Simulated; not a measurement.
# AlN (P6_3mc): Be_Al, q = +1, part 3 of 3

Wanted: the geometry of Be_Al at charge +1 in AlN (P6_3mc), and the states that it brings. We take a cell of 72 host atoms with 1 Al taken out and 1 Be put in.

Plane-wave PAW DFT, r2SCAN and HSE06; relaxation and single points of a defect supercell at fixed charge in a uniform background.

So far: The structure; Relaxing the atoms, r2SCAN; Relaxation, HSE06.

**4. Single point on the relaxed structure**

Level of this step: plane-wave PAW DFT, HSE06; single point of a supercell at fixed charge in a uniform background; PAW set soft_1.

This run also reports how far each state near the gap is spread, and the spin density at the nuclei.

qp1_M2.hyb/input.yaml reads:

```yaml
crystal:
  checkpoint: "../qp1_M2.hrelax.run"
  host: checkpoint
total_charge: 1
basis:
  ecutwfc: 420
  xc_grid: 2
hamiltonian:
  xc: hse06
  pseudopotentials: { kind: paw, paw: { folder: soft_1 } }
kpoints:
  mp_grid: { grid: [1, 1, 1], shift: [0.25, 0.25, 0.25] }
magnetization:
  spin_polarized: true
  initial_magnetization: 2
  spin_locking: { lock_magnetization: hard }
scf:
  occupations: { method: fixed }
  max_iter: 100
output:
  forces: true
  charged_corrections:
    epsilon: [4.49, 4.49, 4.72]
    static_epsilon: [8.15, 8.15, 9.65]
    defect_position: [0.444444, 0.555556, 0.499602]
  eigenvalues: true
  eigenstates: { localisation: true }
  populations: true
  efg: {}
  write_density: true
  write_potential: true
  volumetric_format: npy
checkpoint:
  read: "../qp1_M2.hrelax.run"
  write: "../qp1_M2.hyb.run"
  compress: false
  write_wavefunctions: false
  write_every: 100000
```

On the command line:

```sh
$ dft run input.yaml --threads 8 --pin off --max-ram 18841MiB --backend cpu --events-out ev --progress --plain --runs-dir out
```

Numbers of over 12 decimals in the logs are rounded to 6 here.

Log:

```text
[...]
Warning: checkpoint.read: spin seed differs: saved <digest>, current <digest>; [...]
[...]
Crystal: 72 atoms, lattice volume = 748.907 Å³
Basis set: ecut = 420 eV, 14685 PW (Γ), exchange–correlation on 128×128×144 points (8 copies of the dense FFT grid, shifted against one another)
Bands: 216, of which v1, the nominal top of the filled ones, is band 143 counted from 1 (142 counted from 0)
Symmetry: 1 space group operations
k-points: 1
[...]
Stability of the state it starts from, as read at its close in the collinear treatment: not read, because the functional holds exact exchange (a hybrid, or Hartree-Fock), whose exchange loop this test does not read (fock_operator); its run was given moments
[...]
Frozen-core exchange: fock
[...]
atom  45  Al V_zz =    -0.765104   η = 0.7075   by run symmetry: not_imposed
[...]
F Makov-Payne    = n/a  (the rows are of the electrons' constant alone; dft place-levels tells what screens the charge)
[...]
--- Band table (eV) ---
[...]
--- Löwdin populations: 72 sites ---
  site symbol       q [e]    m [muB]
     0     Al      1.8772    -0.0033
     1     Al      1.8822    -0.0132
  [... 6 atoms left out ...]
     8     Al      1.8920    -0.0118
  [... 1 atom left out ...]
    10      N      6.0789     0.2913
  [... 1 atom left out ...]
    12     Al      1.8966    -0.0121
  [... 20 atoms left out ...]
    33     Be      0.4259    -0.0118
    34      N      5.7340     0.8544
  [... 1 atom left out ...]
    36     Al      1.8897    -0.0093
  [... 2 atoms left out ...]
    39      N      6.1022     0.1987
    40     Al      1.8917    -0.0057
  [... 1 atom left out ...]
    42      N      6.1693     0.0866
  [... 1 atom left out ...]
    44     Al      1.8997    -0.0076
  [... 27 atoms left out ...]
  spilling = 0.008716 (of n_electrons = 286.000000)
[key lines of the parts left out:]
Magnetization: 2.0000 μB (144.0000 up, 142.0000 down)
Free energy (F): -32848.498551 eV
Fermi energy:    5.897656 (↑ 5.840270, ↓ 5.897656) eV
```

Run time: 2 min. Hardware: 8 threads of Arm Neoverse V2, shared host; peak memory 3.1 GiB.

The column dr2 measures how far the density is from self-consistency, as an energy; F and HF (Harris–Foulkes) agree once it is small.

From eigenstates.tsv, first k-point; energies on the run's zero. The participation number counts the atoms that a state is spread over, of 72; bands count from 0.

| spin | band | energy (eV) | occupation | participation | largest share on | share |
| --- | --- | --- | --- | --- | --- | --- |
| down | 136 | 5.484 | 1.00 | 40.5 | N11 | 0.05 |
| down | 137 | 5.521 | 1.00 | 37.2 | N44 | 0.05 |
| down | 138 | 5.578 | 1.00 | 39.3 | N11 | 0.05 |
| down | 139 | 5.678 | 1.00 | 42.1 | N71 | 0.04 |
| down | 140 | 5.790 | 1.00 | 38.0 | N28 | 0.05 |
| down | 141 | 5.898 | 1.00 | 35.0 | N72 | 0.06 |
| down | 142 | 6.379 | 0.00 | 14.5 | N11 | 0.20 |
| down | 143 | 8.046 | 0.00 | 2.5 | N35 | 0.62 |
| down | 144 | 12.759 | 0.00 | 62.1 | Be34 | 0.04 |
| down | 145 | 12.843 | 0.00 | 67.5 | Al6 | 0.02 |
| down | 146 | 13.027 | 0.00 | 66.3 | Al9 | 0.03 |
| up | 138 | 5.481 | 1.00 | 42.0 | N31 | 0.05 |
| up | 139 | 5.492 | 1.00 | 43.2 | N72 | 0.04 |
| up | 140 | 5.662 | 1.00 | 40.6 | N43 | 0.04 |
| up | 141 | 5.677 | 1.00 | 44.0 | N63 | 0.04 |
| up | 142 | 5.715 | 1.00 | 37.9 | N52 | 0.04 |
| up | 143 | 5.840 | 1.00 | 40.5 | N72 | 0.05 |
| up | 144 | 12.744 | 0.00 | 58.0 | Be34 | 0.06 |
| up | 145 | 12.838 | 0.00 | 67.6 | Al30 | 0.02 |
| up | 146 | 12.997 | 0.00 | 68.2 | Al9 | 0.02 |
| up | 147 | 13.017 | 0.00 | 62.6 | Be34 | 0.04 |
| up | 148 | 13.109 | 0.00 | 62.4 | Al54 | 0.03 |

Under HSE06 at one point at (¼, ¼, ¼), the highest filled state is spin down, spread over 35 of 72 atoms, and the lowest empty one, 0.48 eV above it, is spin down, spread over 14 of 72 atoms.

Valence electrons by atom (Löwdin), nearest atoms first, with the excess over far atoms of the same element, which can also hold differences between inequivalent host sites (the log counts sites from 0):

| atom | distance from the centre (Å) | electrons | excess |
| --- | --- | --- | --- |
| Be34 | 0.40 | 0.426 | - |
| N11 | 1.79 | 6.079 | 0.044 |
| N43 | 1.81 | 6.169 | 0.134 |
| N40 | 1.84 | 6.102 | 0.067 |
| N35 | 2.11 | 5.734 | -0.301 |
| Al37 | 3.03 | 1.890 | 0.012 |
| Al41 | 3.03 | 1.892 | 0.014 |
| Al9 | 3.04 | 1.892 | 0.014 |

The largest moments in the atoms' spheres: N35 0.56, N11 0.19, N40 0.13, N12 0.06, N43 0.06, N8 0.05 μB.

Contact couplings A = (2/3) μ0 ge μB gN μN ρs / (2S h), for each element's most abundant magnetic isotope:

| atom | isotope | distance from the centre (Å) | contact spin density (e/Å³) | A (MHz) |
| --- | --- | --- | --- | --- |
| Al9 | 27Al | 3.04 | -0.204 | -17.6 |
| Al26 | 27Al | 3.15 | -0.171 | -14.8 |
| Al33 | 27Al | 3.13 | -0.170 | -14.7 |
| Al58 | 27Al | 3.15 | -0.161 | -13.9 |
| Al2 | 27Al | 3.10 | -0.143 | -12.3 |
| N35 | 14N | 2.11 | 0.492 | 11.8 |
| Al13 | 27Al | 3.05 | -0.0832 | -7.2 |
| Al45 | 27Al | 3.06 | -0.0773 | -6.7 |
| Al14 | 27Al | 5.86 | -0.0751 | -6.5 |
| Al10 | 27Al | 3.12 | -0.0699 | -6.0 |

Spin density in the ac plane at fractional y = 0.556, through the centre, with atoms of Al and N and Be within 0.45 Å of it.

Values in e/Å³, 13 rows by 16 columns, each cell a mean:
```
 0.00  0.00  0.00  0.00  0.00  0.00  0.00  0.00  0.00  0.00  0.00  0.00  0.00  0.00  0.00  0.00
 0.00  0.00  0.00  0.00  0.00  0.00  0.00  0.00  0.00  0.00  0.00  0.00  0.00  0.00  0.00  0.00
 0.00  0.00  0.00  0.00  0.00  0.00  0.01  0.02  0.00  0.00  0.00  0.00  0.00  0.00  0.00  0.00
 0.00  0.03  0.02  0.00  0.00  0.00  0.07  0.13  0.02  0.00  0.00  0.00  0.00  0.00  0.00  0.00
 0.00  0.02  0.02  0.00  0.00  0.00  0.08  0.17  0.02  0.00  0.00  0.00  0.00  0.00  0.00  0.00
 0.00  0.00  0.00  0.00  0.00  0.00  0.01  0.02  0.00  0.00  0.00  0.00  0.00  0.00  0.00  0.00
 0.00  0.00  0.00  0.00  0.00  0.00  0.00  0.00  0.02  0.04  0.02  0.00  0.00  0.00  0.00  0.00
 0.00  0.00  0.00  0.01  0.01  0.00  0.00  0.00  0.02  0.04  0.01 -0.01  0.00  0.00  0.00  0.00
 0.00  0.00  0.00  0.00  0.01  0.00  0.00  0.00  0.00  0.00  0.00  0.00  0.00  0.00  0.00  0.00
 0.00  0.03  0.04  0.00  0.00  0.00  0.01  0.03  0.00  0.00  0.00  0.00  0.01  0.00  0.00  0.00
 0.00  0.05  0.04  0.00  0.00  0.00  0.02  0.04  0.01  0.00  0.00  0.00  0.01  0.01  0.00  0.00
 0.00  0.03  0.02  0.00  0.00  0.00  0.01  0.02  0.01  0.00  0.00  0.00  0.00  0.00  0.00  0.00
 0.00  0.00  0.00  0.00  0.00  0.00  0.00  0.00  0.00  0.00  0.00  0.00  0.00  0.00  0.00  0.00
```
Columns run along a (9.3 Å), rows up along c (10.0 Å). Atoms in or near the plane, at fractional coordinates: Al at (0.11, 0.50), N at (0.11, 0.19), Al at (0.11, 0.00), N at (0.11, 0.69), Be at (0.42, 0.51), N at (0.45, 0.19), Al at (0.45, 0.00), N at (0.44, 0.68), Al at (0.79, 0.50), N at (0.78, 0.19), Al at (0.78, 0.00), N at (0.78, 0.69).

Electrostatic potential energy in the ac plane at fractional y = 0.556, through the centre, with atoms of Al and N and Be within 0.45 Å of it. With pseudopotentials it is smooth inside the atoms' cores, unlike the true potential.

Values in eV, 13 rows by 16 columns, each cell a mean:
```
  1  -1  -2   2   9   5  -2   1  -2   8   8  -2   1  -3   6   9
  9   6   6   9  10   9   7   5   8  10  10   8   5   7  10  10
  7   9   9   7   2   6   9   9   8   3   4   9   9   9   5   2
  3 -24 -21   3   0   4 -13 -24   0   0   2  -4 -28 -12   3   0
  7 -16 -14   8   9   8 -12 -22   3   9   9   1 -20  -6   9   9
  3  -2  -2   4   9   5  -9  -3   9  11   9   0  -1  -2   6   9
 -3   6   4  -1   8   0 -22 -13   7  10   7  -4   8   0   3   8
  6  -1  -1   7   9   9   6   7  10  11  10   4  -2   1   8  10
  9  10  10   9   7   8  11  11  10   8   8  10  10  10   8   7
  5  -5  -4   5  -2   3   1  -6   5   0   1   5  -5   2   3  -1
  4 -29 -28   4   5   6 -19 -33  -5   5   5  -6 -34 -17   7   5
  8  -2  -2   8  10   9   1  -5   6  10  10   5  -6   2   9  10
 -2   3   2   0   9   3  -1   4  -3   8   7  -3   5  -2   5   9
```
Columns run along a (9.3 Å; values clipped at the 3rd and 97th percentile), rows up along c (10.0 Å). Atoms in or near the plane, at fractional coordinates: Al at (0.11, 0.50), N at (0.11, 0.19), Al at (0.11, 0.00), N at (0.11, 0.69), Be at (0.42, 0.51), N at (0.45, 0.19), Al at (0.45, 0.00), N at (0.44, 0.68), Al at (0.79, 0.50), N at (0.78, 0.19), Al at (0.78, 0.00), N at (0.78, 0.69).

Valence density in the ac plane at fractional y = 0.556, through the centre, with atoms of Al and N and Be within 0.45 Å of it. It is the smooth field of the valence electrons, not physical close to the nuclei.

Ten even steps from '_' (0.1 e/Å³) to '@' (3.4 e/Å³), each cell a mean:
```
____________......____________......__________......
____________......____________......__________......
____________________________________________________
____________________________________________________
____________________________________________________
__..----::..________..::::..________..::--::..______
..==%%%%++..______..++####--..____..::##@@##::..____
..==@@@@**..______::##@@@@==..______--%%@@%%--______
__::++++--..______..--**++::________..==**==..______
____......__________..::..____________......________
____________________________________________________
________________..__________________________________
____________........__________________________......
____________......____________________________......
____________________________________________________
____________________________________________________
____________________________________________________
__..----::..________::--::..________..::--::..______
..==%%%%**::______..++%%%%==..______::**%%##--..____
..==%%@@**::______..**@@@@++..______--##@@%%--..____
__::==++--..______..--++++::________..==**==..______
____......__________......____________..::..________
____________________________________________________
____________________________________________________
```
Columns run along a (9.3 Å), rows up along c (10.0 Å). Atoms in or near the plane, at fractional coordinates: Al at (0.11, 0.50), N at (0.11, 0.19), Al at (0.11, 0.00), N at (0.11, 0.69), Be at (0.42, 0.51), N at (0.45, 0.19), Al at (0.45, 0.00), N at (0.44, 0.68), Al at (0.79, 0.50), N at (0.78, 0.19), Al at (0.78, 0.00), N at (0.78, 0.69).

**5. Results**

| Quantity | Value |
| --- | --- |
| charge | +1 |
| total moment | 2.00 μB, locked in the input |
| energy gained in the first finished relaxation of this state as set up | 2.22 eV, from the randomly displaced start |
| largest displacement from the ideal sites (HSE06) | 0.40 Å, counted against the far atoms |
| neighbours of Be34 (HSE06) | N 1.68, N 1.70, N 1.76, N 2.50, Al 2.77, Al 2.81, Al 2.86 Å |
| move of Be34 off its site | 0.40 Å |
| highest filled state at the first k-point | spin down, spread over 35 of 72 atoms |
| lowest empty state at the first k-point | 0.48 eV above it, spin down, spread over 14 of 72 atoms |
| largest moment in an atom's sphere | 0.56 μB on N35, 2.1 Å from the centre |
| largest contact hyperfine coupling | -17.6 MHz (27Al, Al9) |

At charge +1 the cell relaxes by 2.22 eV from its start (a figure that depends in part on that start) in its first finished relaxation; after the last one (HSE06) atoms stand up to 0.40 Å from the ideal sites; at the first k-point the highest filled state is spread over 35 of 72 atoms and the lowest empty one lies 0.48 eV above it. The energy fell by 2.222 eV from the randomly displaced start; against the sites as typed, Be34 ends farthest off, by 0.38 Å, once the mean shift is taken out. Under HSE06, first to last step the energy falls by 0.018 eV; the largest move, 0.049 Å, is that of Be34. Keep in mind: one k-point off the zone centre stands for the whole zone.

[Logs are printed without paths, hosts, clocks, repeated set-up lines and the standing remarks that a program may print on its own settings, such as how far it seeks lower states.]

[Hosts, paths, dates, database ids (printed as entryN), source tags and the programs' standing remarks are cut or masked in the printed files.]

[A defect's name tells the site on which it was built; relaxed atoms can leave that site.]

[For some hosts the program warned that the k-mesh of the response run may be too coarse for force constants and the static dielectric constant; such warnings are not shown here.]
